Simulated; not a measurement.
# The (001) face of LiPb (slab Li2Pb3): surface electronic structure, part 3 of 3

Wanted: the bands by layer, the work function or ionisation potential, and valence spectra of the (001) face of LiPb (slab Li2Pb3).

DFT, PBEsol, plane-wave PAW, default files, scalar-relativistic (the session's first sound run).

So far, work function, upper face (eV): step 2 (relaxing the atoms) 4.10; step 3 (layer-resolved bands, DOS and potential) 4.02.

## 4. With spin–orbit coupling

This step: DFT, PBEsol, plane-wave PAW, default files, with spin-orbit coupling.

Spin–orbit coupling splits and shifts levels of heavy atoms, so the bands are solved again with spinors.

Input file input.yaml:

```yaml
crystal:
  lattice:
    - [3.5418427564, 0.0, 0.0]
    - [0.0, 3.5418427564, 0.0]
    - [0.0, 0.0, 21.0836855128]
  atoms:
    - { symbol: Pb, position: [1.0, 1.0, 0.6587419715] }
    - { symbol: Li, position: [0.5, 0.5, 0.5754656831] }
    - { symbol: Pb, position: [1.0, 1.0, 0.5] }
    - { symbol: Li, position: [0.5, 0.5, 0.4245343169] }
    - { symbol: Pb, position: [1.0, 1.0, 0.3412580285] }
kpoints:
  mp_grid: { grid: [10, 10, 1] }
  band_path:
    path: [[0.5, 0.5, 0.0], [0.0, 0.0, 0.0], [0.5, 0.0, 0.0], [0.5, 0.5, 0.0]]
    npoints: 20
scf:
  occupations: { method: fermi_dirac, width: 0.05 }
  n_extra_bands: 16
hamiltonian:
  xc: pbesol
  pseudopotentials: { kind: paw_fr }
output:
  forces: true
  write_potential: true
  volumetric_format: []
  fatbands: true
magnetization:
  noncollinear: true
  spin_orbit: true
```

Started as:

```console
dft run input.yaml --threads 2 --pin off --max-ram 4096MiB --backend cpu --events-out ev --progress --plain --runs-dir out
```

Numbers of over 12 decimals in the logs are rounded to 6 here.

The program printed:

```text
[...]
non-collinear run that drives no moment, with spin-orbit: no starting moment large enough to seed its density (crystal.atoms[].spin), no starting occupations that ask for one, no magnetisation constraint and no magnetic field, so the semilocal B_xc is pinned to zero
Crystal: 5 atoms, lattice volume = 264.487 Å³
Basis set: ecut = 420 eV, 5139 PW (Γ), exchange–correlation on 48×48×288 points (8 copies of the dense FFT grid, shifted against one another)
Bands: 64, of which v1, the nominal top of the filled ones, is band 48 counted from 1 (47 counted from 0)
Symmetry: 16 space group operations + 16 with time reversal
[...]
k-points: 21 of 100
Projection manifold: j_resolved (fully-relativistic pseudo-atomic orbitals)
[...]
SCF iter   1: F=—  HF=-35785.362734 eV  |F-HF|=—  |Δ(HF+E_count)|=         —  Δρ=1.08e-2  dr2=4.03e0  dr2_m=0.00e0 (ungated)  ethr=3.10e-3  |M|=0.00e0 ∫|m|=0.00e0 μB  |m|>n=0.0e0 m-floor=0.0e0 τ_xc=0.0e0  β_m=1.00  ⟨swp⟩=10.0  Hψ=4000  notcnv=0  defer=36
[...]
spin=Noncollinear: LDOS preconditioning applied to the charge; magnetization (m_x, m_y, m_z) channels mix plain (no charge-response kernel on spin).
SCF iter   2: F=—  HF=-35784.822546 eV  |F-HF|=—  |Δ(HF+E_count)|=   5.40e-1  Δρ=9.48e-3  dr2=3.77e-1  dr2_m=0.00e0 (ungated)  ethr=3.10e-3  |M|=0.00e0 ∫|m|=0.00e0 μB  |m|>n=0.0e0 m-floor=0.0e0 τ_xc=0.0e0  β_m=0.88  ⟨swp⟩=3.8  Hψ=1431  notcnv=0  defer=156
[...]
SCF iter   8: F=-35784.740030 eV  HF=-35784.740030 eV  |F-HF|=4.05e-9  |Δ(HF+E_count)|=   5.82e-8  Δρ=1.74e-6  dr2=1.12e-8  dr2_m=0.00e0 (ungated)  ethr=2.08e-10  |M|=0.00e0 ∫|m|=0.00e0 μB  |m|>n=0.0e0 m-floor=0.0e0 τ_xc=0.0e0  ⟨swp⟩=21.6  Hψ=6390  notcnv=0
SCF 1 converged in 8 iterations: F = -35784.740030 eV  dr2 = 1.12e-8
[...]
SCF converged after 8 iterations
Magnetization: |M| = 0.0000 μB,  M = (+0.0000, +0.0000, +0.0000) μB
Absolute magnetization: 0.0000 μB (∫|m|)
  site 0: m = (+0.0000, +0.0000, +0.0000) μB, |m| = 0.0000 μB  (R = 1.26 Å)
  site 1: m = (+0.0000, +0.0000, +0.0000) μB, |m| = 0.0000 μB  (R = 1.22 Å)
  site 2: m = (+0.0000, +0.0000, +0.0000) μB, |m| = 0.0000 μB  (R = 1.22 Å)
  site 3: m = (+0.0000, +0.0000, +0.0000) μB, |m| = 0.0000 μB  (R = 1.22 Å)
  site 4: m = (+0.0000, +0.0000, +0.0000) μB, |m| = 0.0000 μB  (R = 1.26 Å)
Free energy (F): -35784.740030 eV
[...]
Internal energy: -35784.721462 eV  (E = F + TS)
E sigma→0 (E₀):  -35784.730746 eV
Entropy (-TS):   -0.018567 eV (-3.713 meV/atom)
Fermi energy:    1.823567 eV
[...]
--- Forces (eV/Å), atoms counted from 1 ---
  atom   1  Pb     0.00000000     0.00000000     0.06952822
  atom   2  Li    -0.00000000     0.00000000     0.01667724
  atom   3  Pb     0.00000000     0.00000000     0.00000000
  atom   4  Li     0.00000000     0.00000000    -0.01667724
  atom   5  Pb     0.00000000     0.00000000    -0.06952822
  max |Σ_I F_I| component: 1.14e-28 eV/Å
--- Band table (eV; the first three rows and the last of 21) ---
  k-point 0: bands = [... 44 lower, 2.5591, 2.5591, 3.8385, 3.8385, 4.5113, 4.5113, 4.6705, 4.6705, ... 12 higher]
  k-point 1: bands = [... 44 lower, 2.3329, 2.3329, 3.4651, 3.4651, 3.9826, 3.9826, 4.3279, 4.3279, ... 12 higher]
  k-point 2: bands = [... 44 lower, 1.0952, 1.0952, 2.3774, 2.3774, 2.8636, 2.8636, 3.4883, 3.4883, ... 12 higher]
  k-point 20: bands = [... 44 lower, -0.2679, -0.2679, 0.2527, 0.2527, 0.7686, 0.7686, 1.8010, 1.8010, ... 12 higher]
```

It took 65 s on 2 threads of AMD EPYC 9R45, shared host; peak memory 1.4 GiB.

This step gave:

* free energy: -35784.7400 eV
* energy at zero smearing: -35784.7307 eV
* smearing term TS: 0.01857 eV
* Fermi energy: 1.824 eV
* work function, upper face: 3.858 eV
* work function, lower face: 3.858 eV

The electronic bands at the labelled points (eV, zero at the Fermi level; # counts the bands kept):

```csv
point,#5,#6,#7,#8,#9,#10,#11,#12
M,-2.09,-2.09,-1.57,-1.57,-1.05,-1.05,-0.02,-0.02
halfway,-0.64,-0.64,-0.50,-0.50,0.36,0.36,0.64,0.64
Γ,0.74,0.74,2.02,2.02,2.69,2.69,2.85,2.85
halfway,-0.90,-0.90,-0.07,-0.07,0.23,0.23,1.85,1.85
X,-2.81,-2.81,-1.76,-1.76,0.58,0.58,2.98,2.98
halfway,-2.15,-2.15,-1.01,-1.01,-0.07,-0.07,0.89,0.89
M,-2.09,-2.09,-1.57,-1.57,-1.05,-1.05,-0.02,-0.02
```

The two runs compared:

```csv
quantity,this run,base run,difference
"work function, upper face (eV)",3.8577,4.0194,-0.162
"work function, lower face (eV)",3.8577,4.0194,-0.162
```

One result that differs is the work function, upper face, 3.86 eV against 4.02 eV.

## 5. Spin texture

Spinor states on a small grid round the zone centre. With an inversion centre and no moments every level is a pair of opposite spins, so no net spin is expected.

Changes to input.yaml since step 4:

```diff
@@ -14,4 +14,13 @@
   band_path:
-    path: [[0.5, 0.5, 0.0], [0.0, 0.0, 0.0], [0.5, 0.0, 0.0], [0.5, 0.5, 0.0]]
-    npoints: 20
+    path:
+      - [-0.1409254, -0.1409254, 0.0]
+      - [-0.1056941, -0.1409254, 0.0]
+      - [-0.0704627, -0.1409254, 0.0]
+      - [-0.0352314, -0.1409254, 0.0]
+      - [0.0, -0.1409254, 0.0]
+      - [0.0352314, -0.1409254, 0.0]
+      # [... 73 more points ...]
+      - [0.1056941, 0.1409254, 0.0]
+      - [0.1409254, 0.1409254, 0.0]
+    npoints: 1
 scf:
```

The program printed:

```text
[...]
Crystal: 5 atoms, lattice volume = 264.487 Å³
Basis set: ecut = 420 eV, 5139 PW (Γ), exchange–correlation on 48×48×288 points (8 copies of the dense FFT grid, shifted against one another)
Bands: 64, of which v1, the nominal top of the filled ones, is band 48 counted from 1 (47 counted from 0)
Symmetry: 16 space group operations + 16 with time reversal
[...]
k-points: 21 of 100
Projection manifold: j_resolved (fully-relativistic pseudo-atomic orbitals)
[...]
SCF iter   1: F=—  HF=-35785.362734 eV  |F-HF|=—  |Δ(HF+E_count)|=         —  Δρ=1.08e-2  dr2=4.03e0  dr2_m=0.00e0 (ungated)  ethr=3.10e-3  |M|=0.00e0 ∫|m|=0.00e0 μB  |m|>n=0.0e0 m-floor=0.0e0 τ_xc=0.0e0  β_m=1.00  ⟨swp⟩=10.0  Hψ=4000  notcnv=0  defer=36
[...]
SCF iter   8: F=-35784.740030 eV  HF=-35784.740030 eV  |F-HF|=4.05e-9  |Δ(HF+E_count)|=   5.82e-8  Δρ=1.74e-6  dr2=1.12e-8  dr2_m=0.00e0 (ungated)  ethr=2.08e-10  |M|=0.00e0 ∫|m|=0.00e0 μB  |m|>n=0.0e0 m-floor=0.0e0 τ_xc=0.0e0  ⟨swp⟩=21.6  Hψ=6390  notcnv=0
SCF 1 converged in 8 iterations: F = -35784.740030 eV  dr2 = 1.12e-8
[...]
SCF converged after 8 iterations
Magnetization: |M| = 0.0000 μB,  M = (+0.0000, +0.0000, +0.0000) μB
Absolute magnetization: 0.0000 μB (∫|m|)
  site 0: m = (+0.0000, +0.0000, +0.0000) μB, |m| = 0.0000 μB  (R = 1.26 Å)
  site 1: m = (+0.0000, +0.0000, +0.0000) μB, |m| = 0.0000 μB  (R = 1.22 Å)
  site 2: m = (+0.0000, +0.0000, +0.0000) μB, |m| = 0.0000 μB  (R = 1.22 Å)
  site 3: m = (+0.0000, +0.0000, +0.0000) μB, |m| = 0.0000 μB  (R = 1.22 Å)
  site 4: m = (+0.0000, +0.0000, +0.0000) μB, |m| = 0.0000 μB  (R = 1.26 Å)
Free energy (F): -35784.740030 eV
[...]
Internal energy: -35784.721462 eV  (E = F + TS)
E sigma→0 (E₀):  -35784.730746 eV
Entropy (-TS):   -0.018567 eV (-3.713 meV/atom)
Fermi energy:    1.823567 eV
[...]
--- Forces (eV/Å), atoms counted from 1 ---
  atom   1  Pb     0.00000000     0.00000000     0.06952822
  atom   2  Li    -0.00000000     0.00000000     0.01667724
  atom   3  Pb     0.00000000     0.00000000     0.00000000
  atom   4  Li     0.00000000     0.00000000    -0.01667724
  atom   5  Pb     0.00000000     0.00000000    -0.06952822
  max |Σ_I F_I| component: 1.14e-28 eV/Å
--- Band table (eV; the first three rows and the last of 21) ---
  k-point 0: bands = [... 44 lower, 2.5591, 2.5591, 3.8385, 3.8385, 4.5113, 4.5113, 4.6705, 4.6705, ... 12 higher]
  k-point 1: bands = [... 44 lower, 2.3329, 2.3329, 3.4651, 3.4651, 3.9826, 3.9826, 4.3279, 4.3279, ... 12 higher]
  k-point 2: bands = [... 44 lower, 1.0952, 1.0952, 2.3774, 2.3774, 2.8636, 2.8636, 3.4883, 3.4883, ... 12 higher]
  k-point 20: bands = [... 44 lower, -0.2679, -0.2679, 0.2527, 0.2527, 0.7686, 0.7686, 1.8010, 1.8010, ... 12 higher]
```

Run time: 80 s. Hardware: 2 threads; peak memory 1.7 GiB; 2.7 min of CPU time.

The spin that the program lists for each member of a degenerate pair is arbitrary, and the pair's sum vanishes, so no texture is drawn.

## 6. Results

- work function: 4.02 eV

In words: The Fermi level of the (001) face of LiPb (slab Li2Pb3) lies 4.02 eV below the vacuum. These regions are too coarse for a count of the upper face's surface states. At 21.2 eV the valence spectrum has its highest listed peaks within 10.8 eV at 0.8 eV (Pb 6p), 1.9 eV (Pb 6p) and 8.2 eV (Pb 6s). At 1486.7 eV the valence spectrum has its highest listed peaks within 13 eV at 0.8 eV (Pb 6p), 1.9 eV (Pb 6p) and 8.2 eV (Pb 6s), and the deeper Pb 5d line at 16.6 eV is higher still (without the spin–orbit splitting that a measurement shows). The shell named is the one with most of the intensity, cross sections included, not always the one with most states there. With spin-orbit coupling on, the work function moves from 4.02 to 3.86 eV. Semilocal functionals put filled localised shells such as Pb 5d too near the top of the filled states. Small or evenly spaced maxima in the DOS and spectra can be ripples of the k-mesh or the slab's few quantum-well levels. The slab's own atoms span 6.7 Å, so bulk bands appear as a few quantum-well levels, and states of the two faces can mix.

[Logs are printed without paths, hosts, clocks, repeated set-up lines and the standing remarks that a program may print on its own settings, such as how far it seeks lower states.]

[Hosts, paths, dates, database ids (printed as entryN), source tags and the programs' standing remarks are cut or masked in the printed files.]

[Maps of the electrostatic potential energy from the program leave out the sawtooth potential of an applied field or a dipole correction, so their vacuum need not be flat; work functions include it.]
